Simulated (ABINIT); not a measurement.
Two runs on TlBr (Pm-3m).

```
Tl Br
1.0
     3.98000    0.00000    0.00000
     0.00000    3.98000    0.00000
     0.00000    0.00000    3.98000
Tl Br
1 1
Cartesian
  0.0000 0.0000 0.0000
  1.9900 1.9900 1.9900
```

The cell and positions come from the Crystallography Open Database and are kept as given unless a step says otherwise. Spin-orbit coupling is left out unless a run names it.

The first (ABINIT, G0W0 on PBE, norm-conserving files, 4×4×4 mesh, 390 bands, screening to 266.7 eV, Godby-Needs plasmon pole) moved the gap on the mesh from 1.86 eV to 2.92 eV.

**Question.** What gap does the second give (ABINIT, G0W0 on PBE, norm-conserving files, 4×4×4 mesh, 390 bands, screening to 266.7 eV, Engel-Farid plasmon pole)?

3.00 eV, that is +0.08 eV from the first. These two treatments agree here; that need not hold for other pole counts or grids.

In the G0W0 run levels were corrected at 2 k points alone, so a gap called «on the mesh» is the least over those, and an edge elsewhere would be missed.

The 4×4×4 mesh is coarse for this cell, which bears on the long-range parts of exchange and screening.

Wall times in the study that this comes from, which may hold more runs than are used here (ABINIT, PBE, TlBr, 2 atoms, k-mesh 4×4×4, cutoff 27 Ha), all on 8 MPI ranks of AMD EPYC 7R43 (Zen 3), shared host:

| run | bands | screening cutoff | frequencies | runs | wall time |
| --- | --- | --- | --- | --- | --- |
| states at fixed density | 398 | – | – | 1 | 44 s |
| screening | 390 | 9.8 Ha | plasmon pole | 1 | 3.1 min |
| G0W0 self-energy | 390 | 9.8 Ha | plasmon pole | 2 | 88 s to 3.3 min each |

Each time is that of one step. Some steps read the files of earlier runs, which need not all be listed here.

[Paths, hosts, dates, memory and timing lines, banners, echoed tables and standing remarks are left out of the program output.]

[Logs are printed without paths, hosts, clocks, repeated set-up lines and the standing remarks that a program may print on its own settings, such as how far it seeks lower states.]

[Runs of the session that timed out or met a known fault of the program may be left out.]

[Hosts, paths, dates, database ids (printed as entryN), source tags and the programs' standing remarks are cut or masked in the printed files.]

[G0W0 gaps are taken among the corrected bands and points alone; a level outside them can change the order at an edge.]

[Where the unnamed code stands beside ABINIT at settings called matched, ABINIT's density can come from a denser mesh and the files from another edition; pairs whose starting gaps differed by over 0.03 eV were left out, so agreement reads better than it is.]
